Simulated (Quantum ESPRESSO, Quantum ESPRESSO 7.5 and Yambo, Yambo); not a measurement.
# A GW chain in Yambo: MoS2 (2H monolayer)

Wanted: ground state, empty states, screening and self-energy for MoS2 (2H monolayer).

Calculated with Quantum ESPRESSO 7.5 and Yambo 5.3.0; PBE and many-body steps on it, plane waves.

**The experiments to reproduce.**

- Gap 2.161 ± 0.003 eV: free-particle direct gap at K; magneto-absorption of Rydberg excitons; 4 K; monolayer (exfoliated monolayer encapsulated in hBN, sample 1) (“Revealing exciton masses and dielectric properties of monolayer semiconductors with high magnetic fields”, 2019, pmc:6744484).

- Gap 2.18 ± 0.005 eV: quasiparticle gap at K, A series, from Rydberg series fit; photocurrent spectroscopy with Keldysh exciton fit; 5 K; monolayer (hBN-encapsulated monolayer phototransistor) (“Excitons, trions and Rydberg states in monolayer MoS2 revealed by low temperature photocurrent spectroscopy”, 2020, arxiv:2004.02526).

- Gap 1.91 eV: optical gap, A exciton transition from reflectance; reflectance spectroscopy; 300 K; monolayer (pristine monolayer) on SiO2/Si (“Room-Temperature Photoluminescence Mediated by Sulfur Vacancies in 2D Molybdenum Disulfide”, 2023, pmc:10373523).

- Gap 1.81 eV: optical gap, photoluminescence peak (A exciton at K); photoluminescence, 488 nm excitation; 300 K; monolayer (exfoliated monolayer region next to a heterostructure, in vacuum) (“Light matter interaction in transition metal dichalcogenides and their heterostructures”, 2016, arxiv:1611.05255).

- Gap 2 eV: quasiparticle gap from STS, about 4 nm away from grain boundary; scanning tunnelling spectroscopy; 300 K; monolayer on HOPG (“Evolution of Metastable Defects and Its Effect on the Electronic Properties of MoS2 Films”, 2018, pmc:5928116).

This is a selection; 32 further reports are not listed.

**1. Set-up**

The cell holds 3 atoms: 1 Mo and 2 S. Its edges and angles: a = 3.468 Å, b = 3.468 Å, c = 16.000 Å, α = 90.0°, β = 90.0°, γ = 120.0°. It derives from  ([{'formula': 'MoS2', 'spacegroup': 194, 'source': 'prototype of the bulk crystal'}]). Vacuum lies along c.

As a file:

```cif
data_structure
_symmetry_space_group_name_H-M 'P 1'
_symmetry_Int_Tables_number 1
_cell_length_a 3.4682
_cell_length_b 3.4682
_cell_length_c 16.0000
_cell_angle_alpha 90.000
_cell_angle_beta 90.000
_cell_angle_gamma 120.000
_cell_volume 166.67
loop_
_atom_site_label
_atom_site_type_symbol
_atom_site_fract_x
_atom_site_fract_y
_atom_site_fract_z
_atom_site_occupancy
Mo1 Mo 0.33333 0.66667 0.50000 1
S2 S 0.66667 0.33333 0.60582 1
S3 S 0.66667 0.33333 0.39418 1
```

The start is a generated structure, not a measured one.

**2. Relaxation**

This step: Quantum ESPRESSO 7.5; DFT, PBE, plane waves, norm-conserving pseudopotentials.

A relaxation at this level of theory: leftover forces would pass straight into the levels.

Input file pw.in:

```
&control
  calculation = 'vc-relax'
  prefix = 'x'
  outdir = 'o'
  pseudo_dir = 'pseudo'
  forc_conv_thr = 4e-4
  nstep = 60
/
&system
  ibrav = 0
  nat = 3
  ntyp = 2
  ecutwfc = 92.0
  nbnd = 18
  force_symmorphic = .true.
  occupations = 'smearing'
  smearing = 'fd'
  degauss = 0.002
/
&electrons
  conv_thr = 1e-9
  electron_maxstep = 80
  mixing_beta = 0.5
/
&ions
/
&cell
  press_conv_thr = 0.3
  cell_dofree = '2Dxy'
/
ATOMIC_SPECIES
  Mo 95.95 Mo.upf
  S 32.06 S.upf
CELL_PARAMETERS angstrom
  3.4681845800 -0.0000000000 0.0000000000
  -1.7340922900 3.0035359513 0.0000000000
  0.0000000000 0.0000000000 16.0000000000
ATOMIC_POSITIONS crystal
  Mo 0.3333333333 0.6666666667 0.5000000000
  S 0.6666666667 0.3333333333 0.6058205925
  S 0.6666666667 0.3333333333 0.3941794075
K_POINTS automatic
  9 9 1 0 0 0
```

Command:

```
> OMP_NUM_THREADS=1 mpirun -n 8 pw.x -nk 8 -in pw.in > pw.out
```

What it wrote:

```text
Program PWSCF v.7.5 starts

     This program is part of the open-source Quantum ESPRESSO suite
     for quantum simulation of materials; please cite
         "P. Giannozzi et al., J. Phys.:Condens. Matter 21 395502 (2009);
         "P. Giannozzi et al., J. Phys.:Condens. Matter 29 465901 (2017);
         "P. Giannozzi et al., J. Chem. Phys. 152 154105 (2020);
     in publications or presentations arising from this work. More details at
     Message from routine setup:
     using ibrav=0 with symmetry is DISCOURAGED, use correct ibrav instead

     G-vector sticks info

     bravais-lattice index     =            0
     lattice parameter (alat)  =       6.5539  a.u.
     unit-cell volume          =    1124.7387 (a.u.)^3
     number of atoms/cell      =            3
     number of atomic types    =            2
     number of electrons       =        26.00
     number of Kohn-Sham states=           18
     kinetic-energy cutoff     =      92.0000  Ry
     charge density cutoff     =     368.0000  Ry
     scf convergence threshold =      1.0E-09
     mixing beta               =       0.5000
     number of iterations used =            8  plain     mixing
     energy convergence thresh.=      1.0E-04
     force convergence thresh. =      4.0E-04
     press convergence thresh. =      3.0E-01
     Exchange-correlation= PBE
                           (   1   4   3   4   0   0   0)
     nstep                     =           60

     celldm(1)=   6.553919  celldm(2)=   0.000000  celldm(3)=   0.000000
     celldm(4)=   0.000000  celldm(5)=   0.000000  celldm(6)=   0.000000

     crystal axes: (cart. coord. in units of alat)
               a(1) = (   1.000000  -0.000000   0.000000 )
               a(2) = (  -0.500000   0.866025   0.000000 )
               a(3) = (   0.000000   0.000000   4.613365 )

     reciprocal axes: (cart. coord. in units 2 pi/alat)
               b(1) = (  1.000000  0.577350 -0.000000 )
               b(2) = (  0.000000  1.154701 -0.000000 )
               b(3) = ( -0.000000 -0.000000  0.216762 )
     Pseudo is Norm-conserving + core correction, Zval = 14.0
     Generated using ONCVPSP code by D. R. Hamann
     Using radial grid of 1640 points,  6 beta functions with:
     Pseudo is Norm-conserving + core correction, Zval =  6.0
     Generated using ONCVPSP code by D. R. Hamann
     Using radial grid of 1146 points,  6 beta functions with:
     Mo               14.00    95.95000     Mo( 1.00)
     S                 6.00    32.06000     S ( 1.00)

     12 Sym. Ops. (no inversion) found

   Cartesian axes

     site n.     atom                  positions (alat units)
         1        Mo     tau(   1) = (  -0.0000000   0.5773503   2.3066823  )
         2        S      tau(   2) = (   0.5000000   0.2886751   2.7948713  )
[...]
Using radial grid of 1146 points,  6 beta functions with:
     Mo               14.00    95.95000     Mo( 1.00)
     S                 6.00    32.06000     S ( 1.00)

     12 Sym. Ops. (no inversion) found

   Cartesian axes

     site n.     atom                  positions (alat units)
         1        Mo     tau(   1) = (  -0.0000000   0.5302396   2.3066823  )
         2        S      tau(   2) = (   0.4592009   0.2651198   2.7573521  )
         3        S      tau(   3) = (   0.4592009   0.2651198   1.8560125  )

     number of k points=    12  Fermi-Dirac smearing, width (Ry)=  0.0020
                       cart. coord. in units 2pi/alat
[...]
k(   11) = (   0.2419662   0.5587970   0.0000000), wk =   0.2962963
        k(   12) = (   0.3629493   0.6286467   0.0000000), wk =   0.0493827

     Dense  grid:   113177 G-vectors     FFT dimensions: (  40,  40, 192)

     Initial potential from superposition of free atoms

     starting charge      25.9985, renormalised to      26.0000
     Starting wfcs are   18 randomized atomic wfcs

     per-process dynamical memory:    86.2 Mb

     Self-consistent Calculation

[...]
total energy              =    -184.89996696 Ry
[...]
iteration # 13     ecut=    92.00 Ry     beta= 0.50

     total energy              =    -184.89996696 Ry
     estimated scf accuracy    <          1.9E-10 Ry

     iteration # 14     ecut=    92.00 Ry     beta= 0.50

     End of self-consistent calculation

[...]
3.3178   5.9096

          k = 0.0000 0.2794 0.0000 ( 14094 PWs)   bands (ev):

   -60.6089 -34.7305 -34.7086 -34.5898 -13.1442 -12.2365  -4.7375  -3.4269
    -3.0738  -2.0740  -1.6672  -0.9530  -0.3026   2.4360   2.6939   3.0131
     3.8954   6.5863

          k = 0.0000 0.4191 0.0000 ( 14156 PWs)   bands (ev):

     [... further k-points ...]

     the Fermi energy is     1.2197 ev

!    total energy              =    -184.89996696 Ry
     estimated scf accuracy    <          3.6E-12 Ry
     smearing contrib. (-TS)   =      -0.00000000 Ry
     internal energy E=F+TS    =    -184.89996696 Ry

     The total energy is F=E-TS. E is the sum of the following terms:
     one-electron contribution =    -790.89305201 Ry
     hartree contribution      =     396.98478288 Ry
     xc contribution           =     -33.33668730 Ry
     ewald contribution        =     242.34498947 Ry

     convergence has been achieved in  14 iterations

     Forces acting on atoms (cartesian axes, Ry/au):

[...]
atom    2 type  2   force =     0.00000000    0.00000000   -0.00006148
     atom    3 type  2   force =     0.00000000    0.00000000    0.00006148

     Total force =     0.000087     Total SCF correction =     0.000005

     Computing stress (Cartesian axis) and pressure

          total   stress  (Ry/bohr**3)                   (kbar)     P=       -0.07
[...]
-0.00000000  -0.00000042  -0.00000000           -0.00       -0.06       -0.00
  -0.00000000   0.00000000  -0.00000056           -0.00        0.00       -0.08

     XML data file, charge density, pseudopotentials, collected wavefunctions

=------------------------------------------------------------------------------=
   JOB DONE.
=------------------------------------------------------------------------------=
```

Wall time 1.8 min (8 MPI ranks of Arm Neoverse V2, shared host); peak memory 1.4 GiB; 14 min of CPU time.

Step by step:

```csv
step,energy less that of the first step (eV),largest force (eV/Å),volume (Å³)
1,0.0000,2.7235,166.67
2,-0.4961,2.0475,162.01
3,-0.9145,1.0716,156.35
4,-1.1520,0.5985,148.05
5,-1.1743,0.5323,146.73
6,-1.1965,0.4129,145.29
7,-1.2193,0.2387,143.14
8,-1.2297,0.0062,140.49
9,-1.2297,0.0017,140.58
10,-1.2293,0.0016,140.58
```

```csv
cell as run,before,after,change
a (Å),3.468,3.185,-8.2 %
b (Å),3.468,3.185,-8.2 %
```

The atoms that moved most (Å, along periodic axes as changes of fractional coordinates times the final cell, across vacuum about the mean position):

```csv
atom,dx,dy,dz,length
S2,0.000,0.000,-0.130,0.130
S3,0.000,0.000,0.130,0.130
```

Final coordinates:

```
Mo S
1.0
     3.18519    0.00000    0.00000
    -1.59259    2.75845    0.00000
     0.00000    0.00000   16.00000
Mo S
1 2
Cartesian
  0.0000 1.8390 8.0000
  1.5926 0.9195 9.5630
  1.5926 0.9195 6.4370
```

**3. Ground state**

The ground-state density comes first.

Input file pw.in:

```
&control
  calculation = 'scf'
  prefix = 'x'
  outdir = 'o'
  pseudo_dir = 'pseudo'
  tprnfor = .true.
  tstress = .true.
/
&system
  ibrav = 0
  nat = 3
  ntyp = 2
  ecutwfc = 72.0
  nbnd = 18
  force_symmorphic = .true.
/
&electrons
  conv_thr = 1e-10
  electron_maxstep = 80
  mixing_beta = 0.5
/
ATOMIC_SPECIES
  Mo 95.95 Mo.upf
  S 32.06 S.upf
CELL_PARAMETERS angstrom
  3.1851871491 0.0000000002 0.0000000000
  -1.5925935747 2.7584529868 0.0000000000
  0.0000000000 0.0000000000 16.0000000000
ATOMIC_POSITIONS crystal
  Mo 0.3333333333 0.6666666667 0.5000000000
  S 0.6666666667 0.3333333333 0.5976878827
  S 0.6666666667 0.3333333333 0.4023121173
K_POINTS automatic
  12 12 1 0 0 0
```

What it wrote:

```text
[banner, memory and clock lines left out]
Program PWSCF v.7.5 starts

     Message from routine setup:
     using ibrav=0 with symmetry is DISCOURAGED, use correct ibrav instead

     G-vector sticks info

     bravais-lattice index     =            0
     lattice parameter (alat)  =       6.0191  a.u.
     unit-cell volume          =     948.6743 (a.u.)^3
     number of atoms/cell      =            3
     number of atomic types    =            2
     number of electrons       =        26.00
     number of Kohn-Sham states=           18
     kinetic-energy cutoff     =      72.0000  Ry
     charge density cutoff     =     288.0000  Ry
     scf convergence threshold =      1.0E-10
     mixing beta               =       0.5000
     number of iterations used =            8  plain     mixing
     Exchange-correlation= PBE
                           (   1   4   3   4   0   0   0)

     celldm(1)=   6.019131  celldm(2)=   0.000000  celldm(3)=   0.000000
     celldm(4)=   0.000000  celldm(5)=   0.000000  celldm(6)=   0.000000

     crystal axes: (cart. coord. in units of alat)
               a(1) = (   1.000000   0.000000   0.000000 )
               a(2) = (  -0.500000   0.866025   0.000000 )
               a(3) = (   0.000000   0.000000   5.023253 )

     reciprocal axes: (cart. coord. in units 2 pi/alat)
               b(1) = (  1.000000  0.577350 -0.000000 )
               b(2) = ( -0.000000  1.154701  0.000000 )
               b(3) = (  0.000000 -0.000000  0.199074 )
     Pseudo is Norm-conserving + core correction, Zval = 14.0
     Generated using ONCVPSP code by D. R. Hamann
     Using radial grid of 1640 points,  6 beta functions with:
     Pseudo is Norm-conserving + core correction, Zval =  6.0
     Generated using ONCVPSP code by D. R. Hamann
     Using radial grid of 1146 points,  6 beta functions with:
     Mo               14.00    95.95000     Mo( 1.00)
     S                 6.00    32.06000     S ( 1.00)

     12 Sym. Ops. (no inversion) found

   Cartesian axes

     site n.     atom                  positions (alat units)
         1        Mo     tau(   1) = (  -0.0000000   0.5773503   2.5116264  )
         2        S      tau(   2) = (   0.5000000   0.2886751   3.0023373  )
         3        S      tau(   3) = (   0.5000000   0.2886751   2.0209154  )

     number of k points=    19
                       cart. coord. in units 2pi/alat
        k(    1) = (   0.0000000   0.0000000   0.0000000), wk =   0.0138889
        k(    2) = (  -0.0000000   0.0962250   0.0000000), wk =   0.0833333
        k(    3) = (  -0.0000000   0.1924501   0.0000000), wk =   0.0833333
        k(    4) = (  -0.0000000   0.2886751   0.0000000), wk =   0.0833333
        k(    5) = (  -0.0000000   0.3849002   0.0000000), wk =   0.0833333
        k(    6) = (  -0.0000000   0.4811252   0.0000000), wk =   0.0833333
        k(    7) = (   0.0000000  -0.5773503   0.0000000), wk =   0.0416667
        k(    8) = (   0.0833333   0.1443376   0.0000000), wk =   0.0833333
        k(    9) = (   0.0833333   0.2405626   0.0000000), wk =   0.1666667
        k(   10) = (   0.0833333   0.3367877   0.0000000), wk =   0.1666667
     [... 7 further rows ...]
        k(   18) = (   0.2500000   0.5292377   0.0000000), wk =   0.1666667
        k(   19) = (   0.3333333   0.5773503   0.0000000), wk =   0.0277778

     Dense  grid:    78259 G-vectors     FFT dimensions: (  36,  36, 180)

     Initial potential from superposition of free atoms

     starting charge      25.9985, renormalised to      26.0000
     Starting wfcs are   18 randomized atomic wfcs

     per-process dynamical memory:    63.4 Mb

     Self-consistent Calculation

     iteration #  1     ecut=    72.00 Ry     beta= 0.50

     total energy              =    -184.69587109 Ry
     estimated scf accuracy    <       0.45780964 Ry

     iteration #  2     ecut=    72.00 Ry     beta= 0.50

     total energy              =    -184.63427781 Ry
     estimated scf accuracy    <       1.82619956 Ry

     iteration #  3     ecut=    72.00 Ry     beta= 0.50

     total energy              =    -184.89602974 Ry
     estimated scf accuracy    <       0.02980201 Ry

     iteration #  4     ecut=    72.00 Ry     beta= 0.50

     total energy              =    -184.89933184 Ry
     estimated scf accuracy    <       0.00150218 Ry

     iteration #  5     ecut=    72.00 Ry     beta= 0.50

     total energy              =    -184.89966110 Ry
     estimated scf accuracy    <       0.00010753 Ry

     iteration #  6     ecut=    72.00 Ry     beta= 0.50

     total energy              =    -184.89967228 Ry
     estimated scf accuracy    <       0.00000459 Ry

     iteration #  7     ecut=    72.00 Ry     beta= 0.50

     total energy              =    -184.89967387 Ry
     estimated scf accuracy    <       0.00000285 Ry

     iteration #  8     ecut=    72.00 Ry     beta= 0.50

     total energy              =    -184.89967438 Ry
     estimated scf accuracy    <       0.00000019 Ry

     iteration #  9     ecut=    72.00 Ry     beta= 0.50

     total energy              =    -184.89967440 Ry
     estimated scf accuracy    <       0.00000006 Ry

     iteration # 10     ecut=    72.00 Ry     beta= 0.50

     total energy              =    -184.89967440 Ry
     estimated scf accuracy    <          4.3E-09 Ry

     iteration # 11     ecut=    72.00 Ry     beta= 0.50

     total energy              =    -184.89967440 Ry
     estimated scf accuracy    <          6.3E-10 Ry

     iteration # 12     ecut=    72.00 Ry     beta= 0.50

     End of self-consistent calculation

          k = 0.0000 0.0000 0.0000 (  9735 PWs)   bands (ev):

   -60.6249 -34.7609 -34.5546 -34.5546 -13.8097 -12.5096  -5.3276  -2.3418
    -2.3418  -1.4985  -1.2395  -1.2395   0.2653   3.0177   3.0177   3.2627
     3.2627   5.6114

          k =-0.0000 0.0962 0.0000 (  9746 PWs)   bands (ev):

   -60.6225 -34.7560 -34.5799 -34.5604 -13.7079 -12.4677  -5.2111  -2.5693
    -2.2353  -1.9914  -1.4018  -0.9034   0.2130   2.8848   2.9881   3.1479
     3.1959   5.7914

          k =-0.0000 0.1925 0.0000 (  9742 PWs)   bands (ev):

   -60.6157 -34.7426 -34.6484 -34.5761 -13.4186 -12.3487  -4.9179  -3.0920
    -2.6360  -1.9382  -1.7845  -0.8120  -0.0215   2.5605   2.8317   2.8806
     3.6046   6.2089

          k =-0.0000 0.2887 0.0000 (  9784 PWs)   bands (ev):

     [... further k-points ...]

     highest occupied, lowest unoccupied level (ev):     0.2653    1.9227

!    total energy              =    -184.89967440 Ry
     estimated scf accuracy    <          1.5E-11 Ry

     The total energy is the sum of the following terms:
     one-electron contribution =    -790.89231626 Ry
     hartree contribution      =     396.98429340 Ry
     xc contribution           =     -33.33664107 Ry
     ewald contribution        =     242.34498952 Ry

     convergence has been achieved in  12 iterations

     Forces acting on atoms (cartesian axes, Ry/au):

     atom    1 type  1   force =     0.00000000    0.00000000    0.00000000
     atom    2 type  2   force =     0.00000000   -0.00000000   -0.00007012
     atom    3 type  2   force =    -0.00000000   -0.00000000    0.00007012

     Total force =     0.000099     Total SCF correction =     0.000007

     Computing stress (Cartesian axis) and pressure

          total   stress  (Ry/bohr**3)                   (kbar)     P=       -0.69
  -0.00000460   0.00000000   0.00000000           -0.68        0.00        0.00
   0.00000000  -0.00000460   0.00000000            0.00       -0.68        0.00
  -0.00000000  -0.00000000  -0.00000489           -0.00       -0.00       -0.72

     XML data file, charge density, pseudopotentials, collected wavefunctions
```

Run time: 11 s. Hardware: 8 MPI ranks; peak memory 0.89 GiB.

This step gave:

```
total energy               : -2515.6882 eV
gap                        : 1.657 eV
k of the valence top       : 0, 0, 0
k of the conduction bottom : 0.3333, 0.3333, 0
least direct gap           : 1.676 eV
pressure                   : -0.06900 GPa
```

The gap is indirect, with the least direct gap 0.018 eV higher.

(Continued in part 2 of 3.)

[Paths, hosts, dates, memory and timing lines, banners, echoed tables and standing remarks are left out of the program output.]

[Logs are printed without paths, hosts, clocks, repeated set-up lines and the standing remarks that a program may print on its own settings, such as how far it seeks lower states.]

[Runs of the session that timed out or met a known fault of the program may be left out.]

[Hosts, paths, dates, database ids (printed as entryN), source tags and the programs' standing remarks are cut or masked in the printed files.]
